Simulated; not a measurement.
## Charge state −1 of V_O in ScOF (P2_1/c)

One charge state (−1) of a vacancy in ScOF (P2_1/c), run in a cell of 24 host atoms with 1 O taken out.

Calculated with an electronic-structure code; plane-wave PAW DFT, LDA; relaxation and single points of a defect supercell at fixed charge in a uniform background.

## Step 1: The starting structure

The cell holds 23 atoms: 8 Sc, 7 O and 8 F. Cell: a = 7.229 Å, b = 6.580 Å, c = 7.183 Å, α = 63.2°, β = 66.1°, γ = 62.5°. It derives from ScOF (space group P2_1/c). Nearest the centre at fractional (0.393, 0.595, 0.860): Sc5 at 2.04 Å, Sc3 at 2.06 Å, Sc7 at 2.06 Å, Sc2 at 2.10 Å, F22 at 2.52 Å, O10 at 2.54 Å, O12 at 2.58 Å, O11 at 2.58 Å. The cell carries charge −1.

Known beforehand: the electronic dielectric constant, principal values (3.34, 3.98, 4.07), and the static one, principal values (8.42, 12.91, 13.84), computed on the host (DFPT, PBEsol, on the LDA cell), and a cell off the functional's own equilibrium shifts the ionic part.

The cell's shortest repeat is 6.6 Å.

Spin is on, and the cell's moment is fixed at 1 μB.

## Step 2: Relaxation, LDA

Each atom starts 0.05 Å or so off its site in a random direction. Forces are taken at one point at (¼, ¼, ¼). The cell holds 1 electron more than the neutral one, with a uniform background that keeps it neutral on the whole. The electron count is odd, so at least one spin is unpaired; this run locks the moment at 1 μB.

File qm1_M1.relax/input.yaml:

```yaml
crystal:
  lattice:
    - [-0.89416533, 5.06642423, 5.07834328]
    - [4.19723903, 0.0, 5.0670198]
    - [5.09140436, 5.06642423, -0.01132348]
  atoms:
    - { symbol: Sc, position: [0.03325598, 0.25494326, 0.43756937] }
    - { symbol: Sc, position: [0.53325598, 0.75494326, 0.93756937] }
    - { symbol: Sc, position: [0.43756937, 0.77423139, 0.53325598] }
    - { symbol: Sc, position: [0.93756937, 0.27423139, 0.03325598] }
    - { symbol: Sc, position: [0.46674402, 0.24505674, 0.06243063] }
    - { symbol: Sc, position: [0.96674402, 0.74505674, 0.56243063] }
    - { symbol: Sc, position: [0.06243063, 0.72576861, 0.96674402] }
    - { symbol: Sc, position: [0.56243063, 0.22576861, 0.46674402] }
    - { symbol: O, position: [0.10650854, 0.90539729, 0.63976347] }
    - { symbol: O, position: [0.60650854, 0.40539729, 0.13976347] }
    - { symbol: O, position: [0.13976347, 0.34833069, 0.10650854] }
    - { symbol: O, position: [0.63976347, 0.84833069, 0.60650854] }
    - { symbol: O, position: [0.39349146, 0.59460271, 0.86023653] }
    - { symbol: O, position: [0.89349146, 0.09460271, 0.36023653] }
    - { symbol: O, position: [0.36023653, 0.15166931, 0.39349146] }
    - { symbol: O, position: [0.86023653, 0.65166931, 0.89349146] }
    - { symbol: F, position: [0.02013192, 0.63726424, 0.30559629] }
    - { symbol: F, position: [0.52013192, 0.13726424, 0.80559629] }
    - { symbol: F, position: [0.30559629, 0.53700755, 0.52013192] }
    - { symbol: F, position: [0.80559629, 0.03700755, 0.02013192] }
    - { symbol: F, position: [0.47986808, 0.86273576, 0.19440371] }
    - { symbol: F, position: [0.97986808, 0.36273576, 0.69440371] }
    - { symbol: F, position: [0.19440371, 0.96299245, 0.97986808] }
    - { symbol: F, position: [0.69440371, 0.46299245, 0.47986808] }
  supercell: [1, 1, 1]
  defects: [{ vacancy: 12 }]
total_charge: -1
basis:
  ecutwfc: 420
  xc_grid: 2
hamiltonian:
  xc: lda
  pseudopotentials: { kind: paw, paw: { folder: soft_1 }, xc_functional: pbe }
kpoints:
  mp_grid: { grid: [1, 1, 1], shift: [0.25, 0.25, 0.25] }
magnetization:
  spin_polarized: true
  initial_magnetization: 1
  spin_locking: { lock_magnetization: hard }
scf:
  occupations: { method: fixed }
  max_iter: 60
output:
  forces: true
  charged_corrections:
    epsilon: [[3.35, 0.0, -0.09], [0.0, 4.07, 0.0], [-0.09, 0.0, 3.97]]
    static_epsilon: [[8.55, 0.0, -0.76], [0.0, 13.84, 0.0], [-0.76, 0.0, 12.78]]
relax:
  f_tol: 0.02
  max_steps: 80
  random_displacement: { amplitude: 0.05, seed: 2868 }
checkpoint:
  write: "../qm1_M1.relax.run"
  compress: false
  write_wavefunctions: true
  write_every: 100000
```

The run is started by

```console
dft run input.yaml --threads 4 --pin off --max-ram 15073MiB --backend cpu --events-out ev --progress --plain --runs-dir out
```

Numbers of over 12 decimals in the logs are rounded to 6 here.

The log of the run:

```text
[... repeated set-up lines and file paths are left out, and long positions are rounded to six places ...]
Engine: dft, x86_64-unknown-linux-gnu
Pseudopotentials: kind: paw
Pseudopotential: Sc, paw, valence charge 11, recommended cutoff 420 eV (normal), soft_1/Sc.paw
Pseudopotential: O, paw, valence charge 6, recommended cutoff 420 eV (normal), soft_1/O.paw
Pseudopotential: F, paw, valence charge 7, recommended cutoff 420 eV (normal), soft_1/F.paw
Functional definition: SPW92
  exchange = slater_x
  correlation = pw_c
Crystal: 23 atoms, lattice volume = 261.891 Å³
Basis set: ecut = 420 eV, 5067 PW (Γ), exchange–correlation on 100×90×100 points (8 copies of the dense FFT grid, shifted against one another)
Bands: 117, of which v1, the nominal top of the filled ones, is band 94 counted from 1 (93 counted from 0)
Symmetry: 1 space group operations
k-points: 1
Non-local potential: Sc, projectors of the file, l = 0: 3, l = 1: 2, l = 2: 3, l = 3: 1
Non-local potential: O, projectors of the file, l = 0: 2, l = 1: 2, l = 2: 1
Non-local potential: F, projectors of the file, l = 0: 2, l = 1: 2, l = 2: 1
PAW form: soft (Blöchl's): semilocal exchange-correlation on the pseudo side does not see the compensation charge
PAW frozen core: Sc, regenerated for the run's functional, and the local potential with it (the file was generated under x = pbe(κ = 0.804, μ = 0.219515), c = pbe(β = 0.066725))
PAW frozen core: O, regenerated for the run's functional, and the local potential with it (the file was generated under x = pbe(κ = 0.804, μ = 0.219515), c = pbe(β = 0.066725))
PAW frozen core: F, regenerated for the run's functional, and the local potential with it (the file was generated under x = pbe(κ = 0.804, μ = 0.219515), c = pbe(β = 0.066725))
PAW one-centre angular grid: Sc, 590 points (default); XC on 64 Gauss nodes
PAW one-centre angular grid: O, 110 points (default); XC on 64 Gauss nodes
PAW one-centre angular grid: F, 110 points (default); XC on 64 Gauss nodes
Initial density: superposition of atomic densities (chi_scale 0.1, normalization cell, long waves kept (reshape's long-wave potential 0.16 eV rms))
Starting moments: Σ|m| = 1 μB on 23 of 23 sites
Initial wavefunctions: pseudopotential atomic-orbital guess
Functional: x = slater, c = lda
SCF iter   1: F=—  HF=-27035.549650 eV  |F-HF|=—  |Δ(HF+E_count)|=         —  Δρ=1.89e-1 (↑1.88e-1 ↓1.89e-1)  dr2=5.05e2  dr2_m=3.92e-2  M=1.000 μB ∫|m|=1.014 μB  β_m=0.30  ethr=3.10e-3  ⟨swp⟩=6.0  Hψ=777  notcnv=0  defer=39
preconditioner: auto → Resta (q_TF=auto, 2.579 Å⁻¹)  ε∞=7.9  [insulator: Δε(μ)=0.111 eV  Ē_g=9.721 eV  n_scr=70 (ndim 8)  ℏωp=25.4 eV  f_vac=0.000  ε∞_Penn≈7.9]
spin=Collinear: Resta preconditioning applied to the charge; magnetization (m = ρ↑ − ρ↓) channel mixes plain (no charge-response kernel on spin).
SCF iter   2: F=—  HF=-26990.073024 eV  |F-HF|=—  |Δ(HF+E_count)|=    4.55e1  Δρ=4.61e-2 (↑4.24e-2 ↓4.61e-2)  dr2=2.16e1  dr2_m=5.34e-2  M=1.000 μB ∫|m|=1.017 μB  β_m=0.29  ethr=3.10e-3  ⟨swp⟩=4.0  Hψ=553  notcnv=0  defer=41
SCF iter   3: F=—  HF=-26987.463634 eV  |F-HF|=—  |Δ(HF+E_count)|=    2.61e0  Δρ=2.65e-2 (↑2.45e-2 ↓2.65e-2)  dr2=1.12e1  dr2_m=2.55e-2  M=1.000 μB ∫|m|=1.014 μB  β_m=0.59  ethr=3.10e-3  ⟨swp⟩=2.0  Hψ=361  notcnv=0  defer=39
SCF iter   4: F=—  HF=-26984.900969 eV  |F-HF|=—  |Δ(HF+E_count)|=    2.56e0  Δρ=1.08e-2 (↑1.08e-2 ↓1.02e-2)  dr2=3.71e0  dr2_m=5.78e-3  M=1.000 μB ∫|m|=1.025 μB  β_m=0.61  ethr=3.10e-3  ⟨swp⟩=2.0  Hψ=383  notcnv=0  defer=40
SCF iter   5: F=—  HF=-26983.956370 eV  |F-HF|=—  |Δ(HF+E_count)|=   9.45e-1  Δρ=1.11e-2 (↑1.11e-2 ↓9.30e-3)  dr2=1.57e0  dr2_m=2.50e-2  M=1.000 μB ∫|m|=1.054 μB  β_m=0.61  ethr=1.99e-3  ⟨swp⟩=3.0  Hψ=264  notcnv=0  defer=43
SCF iter   6: F=—  HF=-26983.728138 eV  |F-HF|=—  |Δ(HF+E_count)|=   2.28e-1  Δρ=8.16e-3 (↑8.16e-3 ↓6.86e-3)  dr2=8.08e-1  dr2_m=1.57e-2  M=1.000 μB ∫|m|=1.058 μB  β_m=0.59  ethr=8.37e-4  ⟨swp⟩=2.0  Hψ=260  notcnv=0  defer=42
SCF iter   7: F=—  HF=-26983.572754 eV  |F-HF|=—  |Δ(HF+E_count)|=   1.55e-1  Δρ=3.61e-3 (↑3.59e-3 ↓3.61e-3)  dr2=1.96e-1  dr2_m=2.21e-3  M=1.000 μB ∫|m|=1.056 μB  β_m=0.70  ethr=4.32e-4  ⟨swp⟩=3.0  Hψ=296  notcnv=0  defer=43
SCF iter   8: F=—  HF=-26983.527938 eV  |F-HF|=—  |Δ(HF+E_count)|=   4.48e-2  Δρ=2.85e-3 (↑2.85e-3 ↓1.60e-3)  dr2=7.30e-2  dr2_m=3.22e-3  M=1.000 μB ∫|m|=1.051 μB  β_m=0.60  ethr=1.05e-4  ⟨swp⟩=3.0  Hψ=339  notcnv=0  defer=43
SCF iter   9: F=—  HF=-26983.514872 eV  |F-HF|=—  |Δ(HF+E_count)|=   1.31e-2  Δρ=5.79e-4 (↑5.79e-4 ↓4.84e-4)  dr2=3.14e-3  dr2_m=7.66e-5  M=1.000 μB ∫|m|=1.049 μB  β_m=0.68  ethr=3.91e-5  ⟨swp⟩=4.0  Hψ=301  notcnv=0  defer=43
SCF iter  10: F=—  HF=-26983.514813 eV  |F-HF|=—  |Δ(HF+E_count)|=   5.94e-5  Δρ=2.92e-4 (↑2.92e-4 ↓1.95e-4)  dr2=7.55e-4  dr2_m=2.23e-5  M=1.000 μB ∫|m|=1.047 μB  β_m=0.71  ethr=1.68e-6  ⟨swp⟩=3.0  Hψ=322  notcnv=0  defer=43
SCF iter  11: F=—  HF=-26983.514821 eV  |F-HF|=—  |Δ(HF+E_count)|=   7.80e-6  Δρ=1.33e-4 (↑1.33e-4 ↓9.61e-5)  dr2=1.29e-4  dr2_m=6.04e-6  M=1.000 μB ∫|m|=1.046 μB  β_m=0.75  ethr=4.04e-7  ⟨swp⟩=2.5  Hψ=289  notcnv=0  defer=43
SCF iter  12: F=—  HF=-26983.514816 eV  |F-HF|=—  |Δ(HF+E_count)|=   4.82e-6  Δρ=3.73e-5 (↑3.73e-5 ↓3.54e-5)  dr2=1.32e-5  dr2_m=7.11e-8  M=1.000 μB ∫|m|=1.046 μB  β_m=0.83  ethr=6.89e-8  ⟨swp⟩=2.5  Hψ=289  notcnv=0  defer=43
SCF iter  13: F=—  HF=-26983.514816 eV  |F-HF|=—  |Δ(HF+E_count)|=   4.77e-7  Δρ=2.04e-5 (↑2.04e-5 ↓1.71e-5)  dr2=3.20e-6  dr2_m=6.97e-8  M=1.000 μB ∫|m|=1.046 μB  β_m=0.82  ethr=5.35e-9  ⟨swp⟩=5.0  Hψ=568  notcnv=0
SCF iter  14: F=-26983.514816 eV  HF=-26983.514816 eV  |F-HF|=3.98e-7  |Δ(HF+E_count)|=   2.30e-7  Δρ=8.21e-6 (↑8.21e-6 ↓7.77e-6)  dr2=6.28e-7  dr2_m=6.34e-9  M=1.000 μB ∫|m|=1.046 μB  ethr=1.71e-9  ⟨swp⟩=3.0  Hψ=522  notcnv=0
SCF 1 converged in 14 iterations: F = -26983.514816 eV  dr2 = 6.28e-7
  greatest PAW one-centre occupation: 0.999 electrons in one spin orbital (limit 2), on the Sc atom at site 3 (counted from 0), in its partial waves of l = 0
relax step   1: F+E_penalty+E_count = -26983.51481565 eV  Δ(F+E_penalty+E_count) = +0.000e0 eV  max|allowed force component| = 9.850e-1 eV/Å  Δτ_max = 0.0000 Å  (14 SCF iters, dr2 threshold 1.00e-5 eV, accepted)
[... the SCF cycles and remarks between the steps are left out from here to the last step ...]
relax step   2: F+E_penalty+E_count = -26983.88100820 eV  Δ(F+E_penalty+E_count) = -3.662e-1 eV  max|allowed force component| = 7.073e-1 eV/Å  Δτ_max = 0.0825 Å  (7 SCF iters, dr2 threshold 6.06e-5 eV, accepted)
[...]
SCF iter   1: F=—  HF=-26984.057088 eV  |F-HF|=—  |Δ(HF+E_count)|=         —  Δρ=2.88e-4 (↑2.88e-4 ↓2.42e-4)  dr2=5.13e-4  dr2_m=8.68e-6  M=1.000 μB ∫|m|=1.058 μB  β_m=0.30  ethr=2.43e-6  ⟨swp⟩=4.0  Hψ=451  notcnv=0  defer=43
SCF iter   2: F=—  HF=-26984.056986 eV  |F-HF|=—  |Δ(HF+E_count)|=   1.02e-4  Δρ=1.85e-4 (↑1.85e-4 ↓1.60e-4)  dr2=1.86e-4  dr2_m=2.89e-6  M=1.000 μB ∫|m|=1.058 μB  β_m=0.51  ethr=2.74e-7  ⟨swp⟩=1.0  Hψ=252  notcnv=0  defer=38
SCF iter   3: F=—  HF=-26984.056935 eV  |F-HF|=—  |Δ(HF+E_count)|=   5.08e-5  Δρ=5.26e-5 (↑5.26e-5 ↓4.34e-5)  dr2=1.80e-5  dr2_m=4.24e-7  M=1.000 μB ∫|m|=1.058 μB  β_m=0.53  ethr=9.96e-8  ⟨swp⟩=2.0  Hψ=317  notcnv=0  defer=38
SCF iter   4: F=—  HF=-26984.056892 eV  |F-HF|=—  |Δ(HF+E_count)|=   4.33e-5  Δρ=1.54e-5 (↑1.54e-5 ↓1.49e-5)  dr2=1.31e-6  dr2_m=1.81e-8  M=1.000 μB ∫|m|=1.058 μB  β_m=0.62  ethr=9.64e-9  ⟨swp⟩=2.0  Hψ=289  notcnv=0  defer=38
SCF iter   5: F=—  HF=-26984.056892 eV  |F-HF|=—  |Δ(HF+E_count)|=   1.13e-7  Δρ=7.14e-6 (↑7.14e-6 ↓5.55e-6)  dr2=4.27e-7  dr2_m=8.74e-9  M=1.000 μB ∫|m|=1.058 μB  β_m=0.61  ethr=7.00e-10  ⟨swp⟩=3.0  Hψ=289  notcnv=0  defer=38
iter 6 did not close the SCF: its close was put off for a magnetic moment that had not settled (scf_convergence_deferred on its scf_iter line)
SCF iter   6: F=-26984.056892 eV  HF=-26984.056892 eV  |F-HF|=8.97e-9  |Δ(HF+E_count)|=   6.51e-8  Δρ=1.76e-6 (↑1.76e-6 ↓1.65e-6)  dr2=2.75e-8  dr2_m=3.38e-10  M=1.000 μB ∫|m|=1.058 μB  β_m=0.66  ethr=5.35e-11  ⟨swp⟩=3.0  Hψ=713  notcnv=0
SCF iter   7: F=-26984.056892 eV  HF=-26984.056892 eV  |F-HF|=1.57e-9  |Δ(HF+E_count)|=   1.32e-9  Δρ=8.18e-7 (↑8.18e-7 ↓7.86e-7)  dr2=5.40e-9  dr2_m=4.15e-11  M=1.000 μB ∫|m|=1.058 μB  ethr=1.47e-11  ⟨swp⟩=1.0  Hψ=542  notcnv=0
SCF 7 converged in 7 iterations: F = -26984.056892 eV  dr2 = 5.40e-9
relax step   7: F+E_penalty+E_count = -26984.05689177 eV  Δ(F+E_penalty+E_count) = -2.969e-4 eV  max|allowed force component| = 9.049e-3 eV/Å  Δτ_max = 0.0047 Å  (7 SCF iters, accepted)
NSCF: frozen V_eff on 1 k-points
the band table was solved once a step of the walk had ended and its energy, with any forces and stress, was formed, with the checks that follow a solve (1154 applications of the Hamiltonian). They found nothing against the state; [...]
SCF converged after 7 iterations
Stability checked in part: among states of this total moment the steps that led to this state did not find it unstable. No probe was made; neither looks for a lower state of another moment (fixed_total_moment; see scf.lower_state_search)
Magnetization: 1.0000 μB (94.0000 up, 93.0000 down)
Absolute magnetization: 1.0604 μB (∫|ρ↑−ρ↓|, with the PAW one-centre terms)
Spin contamination: 0.0013 ħ² per cell (⟨S²⟩ above its minimum at these occupations)
Per-site moments (μB) at R_I (Å): [(0.023838, 0.835256), (0.073706, 0.829671), (0.038590, 0.833675), [... 20 left out ...]
Free energy (F): -26984.056892 eV
Harris-Foulkes:  -26984.056892 eV  (|F-HF|=1.57e-9)
Internal energy: -26984.056892 eV  (E = F + TS)
E sigma→0 (E₀):  -26984.056892 eV
Fermi energy:    11.619127 (↑ 11.619127, ↓ 10.484037) eV
--- Per-component energies (eV) ---
  E_band       = -1409.870330
  E_kinetic    = 4451.910980
  E_local      = -12909.045173  (includes V_loc(G=0)·N_el)
  E_nonlocal   = 2246.342631
  E_hartree    = 4683.910460
  E_xc         = -1801.763601
  E_vxc        = -2289.883217  (∫ρ·V_xc dr)
  E_paw        = -10149.902052  (= ΣΔE_a)
  E_vpaw       = -2277.028153  (= ΣTr[D̂ρ^β])
  E_aug_tail   = 0.011489  (compensation charges beyond the density's cutoff)
  E_ewald      = -13509.545475
  E_core_change = 4.023849  (= ΣΔE_core)
  E_smearing   = -0.000000  (= −TS)
  E_closure    = -0.000000  (closes the sum)
  E_deformation_potential = -17.954955  (in the stress; not in F)
  Σ components = -26984.056892   (vs F -26984.056892, Δ=0.00e0)
--- Forces (eV/Å), atoms counted from 1 ---
  atom   1  Sc    -0.00178067    -0.00239471    -0.00163414
  atom   2  Sc     0.00131186     0.00609049    -0.00049909
  atom   3  Sc    -0.00322384    -0.00085219    -0.00651374
  atom   4  Sc     0.00003627    -0.00157103     0.00268447
  atom   5  Sc     0.00010864    -0.00027306    -0.00167895
  atom   6  Sc    -0.00129803     0.00258370    -0.00259733
  atom   7  Sc    -0.00096359    -0.00247855    -0.00042034
  atom   8  Sc    -0.00036782    -0.00289212     0.00169502
  atom   9  O      0.00159093     0.00112060    -0.00263962
  atom  10  O      0.00024130    -0.00356446     0.00748026
  atom  11  O      0.00030215     0.00766096     0.00551777
  atom  12  O      0.00535628    -0.00161898     0.00291831
  atom  13  O      0.00326417     0.00167175    -0.00904828
  atom  14  O     -0.00159072     0.00526336     0.00359474
  atom  15  O      0.00048209    -0.00794099    -0.00091488
  atom  16  F     -0.00184489    -0.00137916     0.00044445
  atom  17  F      0.00198071    -0.00124311     0.00302823
  atom  18  F     -0.00532235     0.00081079    -0.00101544
  atom  19  F      0.00001728     0.00154472    -0.00108934
  atom  20  F      0.00095524     0.00147032     0.00237296
  atom  21  F     -0.00032568     0.00073671     0.00028783
  atom  22  F     -0.00037552     0.00067090     0.00043562
  atom  23  F      0.00145953    -0.00340177    -0.00239445
  max |Σ_I F_I| component: 1.42e-5 eV/Å
--- Charged-cell corrections in eV (Makov–Payne, q = -1.000 e, ε = [[8.550, 0.000, -0.760], [0.000, 13.840, 0.000], [-0.760, 0.000, 12.780]]) ---
  F (periodic)     = -26984.056892  (uncorrected; the corrections below are reported, never added to it)
  E_corr1          = +0.282807  (monopole, q²α_M/2ε̄L, of the cell on which ε is isotropic)
  F Makov-Payne    = -26983.774085  (F + E_corr1; no measured alignment; for a localised charge, not one spread in a band: unchecked)
  no potential alignment in this run, which stands beside a crystal: run the host's input off dft write-host-input, and read the two finished runs by dft place-levels (neither reads a slab, a wire or a sheet, whose cell leaves a vacuum)
--- Band table (eV) ---
  k-point 0 ↑: bands = ["-39.3023", "-39.2104", "-39.0308", "-38.9968", [... 109 left out ...] "13.7572", "13.8577", "13.9635", "14.0374"]
  k-point 0 ↓: bands = ["-39.2714", "-39.1592", "-38.9280", "-38.9098", [... 109 left out ...] "13.8314", "13.9407", "14.0270", "14.0906"]
--- Relaxed structure (7 steps of the walk, 7 accepted, 0 SCFs on fresh bases) ---
  F+E_penalty+E_count = -26984.05689177 eV   max|allowed force component| = 9.049e-3 eV/Å
  atoms:
    - { symbol: Sc, position: [0.038272, 0.251814, 0.435252] }
    - { symbol: Sc, position: [0.529076, 0.754483, 0.937480] }
    - { symbol: Sc, position: [0.439930, 0.775136, 0.528514] }
    - { symbol: Sc, position: [0.927827, 0.281465, 0.031897] }
    - { symbol: Sc, position: [0.464134, 0.252583, 0.059430] }
    - { symbol: Sc, position: [0.967508, 0.745267, 0.566762] }
    - { symbol: Sc, position: [0.061231, 0.725053, 0.972465] }
    - { symbol: Sc, position: [0.567738, 0.221759, 0.464893] }
    - { symbol: O, position: [0.112158, 0.901225, 0.645697] }
    - { symbol: O, position: [0.591612, 0.414327, 0.145789] }
    - { symbol: O, position: [0.143069, 0.351291, 0.099535] }
    - { symbol: O, position: [0.638492, 0.842934, 0.608670] }
    - { symbol: O, position: [0.903342, 0.089453, 0.356426] }
    - { symbol: O, position: [0.358201, 0.154935, 0.394990] }
    - { symbol: O, position: [0.858794, 0.652355, 0.893347] }
    - { symbol: F, position: [0.019149, 0.639541, 0.308134] }
    - { symbol: F, position: [0.528753, 0.139498, 0.801792] }
    - { symbol: F, position: [0.306074, 0.532361, 0.528353] }
    - { symbol: F, position: [0.802989, 0.040679, 0.024962] }
    - { symbol: F, position: [0.467134, 0.865392, 0.193564] }
    - { symbol: F, position: [0.977553, 0.364534, 0.690379] }
    - { symbol: F, position: [0.196211, 0.968606, 0.963144] }
    - { symbol: F, position: [0.700367, 0.468343, 0.466699] }
```

Run time: 17 s. Hardware: 4 threads of Intel Xeon Platinum 8175M at 2.50GHz (Skylake/Cascade Lake), shared host; peak memory 0.7 GiB; 62 s of CPU time.

The steps of the relaxation:

```
step  energy less that of the first step (eV)  largest force component (eV/Å)
   1                                   0.0000                          0.9850
   2                                  -0.3662                          0.7073
   3                                  -0.4679                          0.3923
   4                                  -0.5202                          0.2322
   5                                  -0.5385                          0.0827
   6                                  -0.5418                          0.0368
   7                                  -0.5421                          0.0090
```

The atoms that moved most (Å, from the sites as typed, ahead of the random displacement, the mean shift of all atoms taken out):

```
atom      dx      dy      dz  length
 F22  -0.064  -0.069   0.033   0.100
 O10   0.081  -0.039  -0.035   0.096
 F20   0.018  -0.062  -0.056   0.086
 F23  -0.050  -0.030   0.053   0.079
  O9   0.007   0.065   0.003   0.065
 O13  -0.050   0.037   0.019   0.065
 F17  -0.018   0.031   0.051   0.062
 Sc4   0.032  -0.050  -0.017   0.062
```

Final coordinates:

```xyz
23
Lattice="-0.8942 5.0664 5.0783 4.1972 0.0000 5.0670 5.0914 5.0664 -0.0113" Properties=species:S:1:pos:R:3 pbc="T T T"
Sc    3.2387    2.3991    1.4654
Sc    7.4668    7.4302    6.4992
Sc    5.5509    4.9065    6.1558
Sc    0.5141    4.8624    6.1376
Sc    0.9477    2.6526    3.6362
Sc    5.1486    7.7733    8.6832
Sc    7.9397    5.2371    3.9738
Sc    2.7901    5.2317    4.0016
O     6.9699    3.8396    5.1288
O     1.9523    3.7360    5.1022
O     1.8533    1.2291    2.5054
O     6.0661    6.3187    7.5068
O     1.3824    6.3825    5.0367
O     2.3411    3.8160    2.5997
O     6.5186    8.8771    7.6566
F     4.2360    1.6582    3.3343
F     4.1950    6.7411    3.3829
F     4.6508    4.2276    4.2459
F    -0.4202    4.1948    4.2837
F     4.2001    3.3474    6.7550
F     4.1709    8.4505    6.8036
F     8.7938    5.8738    5.8935
F     3.7157    5.9129    5.9245
```

The largest force component ends at 0.0090 eV/Å, within the tolerance of 0.02 eV/Å. The energy fell by 0.54 eV, counted from the randomly displaced start.

The atoms nearest to the centre after the run:

```csv
atom,distance (Å)
Sc5,2.000
Sc2,2.073
Sc7,2.075
Sc3,2.090
F22,2.486
O10,2.507
O11,2.543
O12,2.547
O9,2.555
```

(Part 1 of 2 ends here.)

[Logs are printed without paths, hosts, clocks, repeated set-up lines and the standing remarks that a program may print on its own settings, such as how far it seeks lower states.]

[Hosts, paths, dates, database ids (printed as entryN), source tags and the programs' standing remarks are cut or masked in the printed files.]

[A defect's name tells the site on which it was built; relaxed atoms can leave that site.]

[For some hosts the program warned that the k-mesh of the response run may be too coarse for force constants and the static dielectric constant; such warnings are not shown here.]
